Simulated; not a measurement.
## LiF (Griceite, Fm-3m): in-plane stress against strain, fitted and tested on a withheld row

System: LiF (Griceite, Fm-3m), 1 Li and 1 F in the cell. From the study “LiF (Griceite, Fm-3m) under biaxial strain in the (001) plane”.

Method: DFT LDA, scalar-relativistic, plane waves, PAW; PAW set soft_1. Settings shared by all rows: cutoff 420 eV. The PAW files were made for PBE; the program adapts parts of them to the functional of the run, but their partial waves stay those of PBE, an approximation that was not tested in this session. Only the zone centre was solved, so an instability at another wavevector cannot show here.

Stress is positive in compression; energies are extrapolated to zero smearing, and E0 is that at rest; the axis is the normal of the plane; the edges not held and the atoms are relaxed in each cell.

Computed values, one withheld:

| strain (%) | in-plane stress (GPa) |
| --- | --- |
| -4 | 9.19 |
| -3 | 6.45 |
| -2 | 4.03 |
| -1 | 1.89 |
| 0 | 0.00 |
| 1 | -1.66 |
| 2 | -3.11 |
| 3 | ? |
| 4 | -5.47 |

Choose a law, fit it, and give the withheld in-plane stress (strain = 3 %).

**Law.** Hooke's law makes the stress proportional to the strain at first, and higher-order elasticity bends the line, so a cubic is fitted; stress is positive in compression. In symbols, σ = c0 + c1 x + c2 x² + c3 x³, x in %, with in-plane stress in GPa.

**Fit.** Least squares on 8 rows gives c0 = -0.0029847, c1 = -1.7684, c2 = 0.11629 and c3 = -0.0039859.

| strain (%) | computed | fit | computed − fit |
| --- | --- | --- | --- |
| -4 | 9.19 | 9.186 | 0.004 |
| -3 | 6.45 | 6.456 | -0.006 |
| -2 | 4.03 | 4.031 | -0.001 |
| -1 | 1.89 | 1.886 | 0.004 |
| 0 | 0.00 | -0.003 | 0.003 |
| 1 | -1.66 | -1.659 | -0.001 |
| 2 | -3.11 | -3.107 | -0.003 |
| 4 | -5.47 | -5.471 | 0.001 |

The slope at zero strain gives a biaxial modulus of −100 c1 = 177 GPa in the (001) plane.

**Prediction.** At strain = 3 % the law predicts -4.369 GPa. The computed value is -4.37 GPa, within one unit of its last digit of the prediction. The row lies between fitted rows, so this is an interpolation. The miss is of the size of the rounding of the printed values.

Measured cost of this study's runs, whether or not they are used above (LDA, LiF, 2 atoms, cutoff 420 eV), all on 4 threads of Arm Neoverse N1, shared host:

| run | k-mesh | runs | wall time |
| --- | --- | --- | --- |
| cell relaxation | 10×10×10 | 2 | 0.81 to 2.6 s each |
| cell relaxation | 12×12×12 | 9 | 1.6 to 6.7 s each |
| DFPT phonons | 12×12×12 | 9 | 6.2 to 17 s each |

[Hosts, paths, dates, database ids (printed as entryN), source tags and the programs' standing remarks are cut or masked in the printed files.]
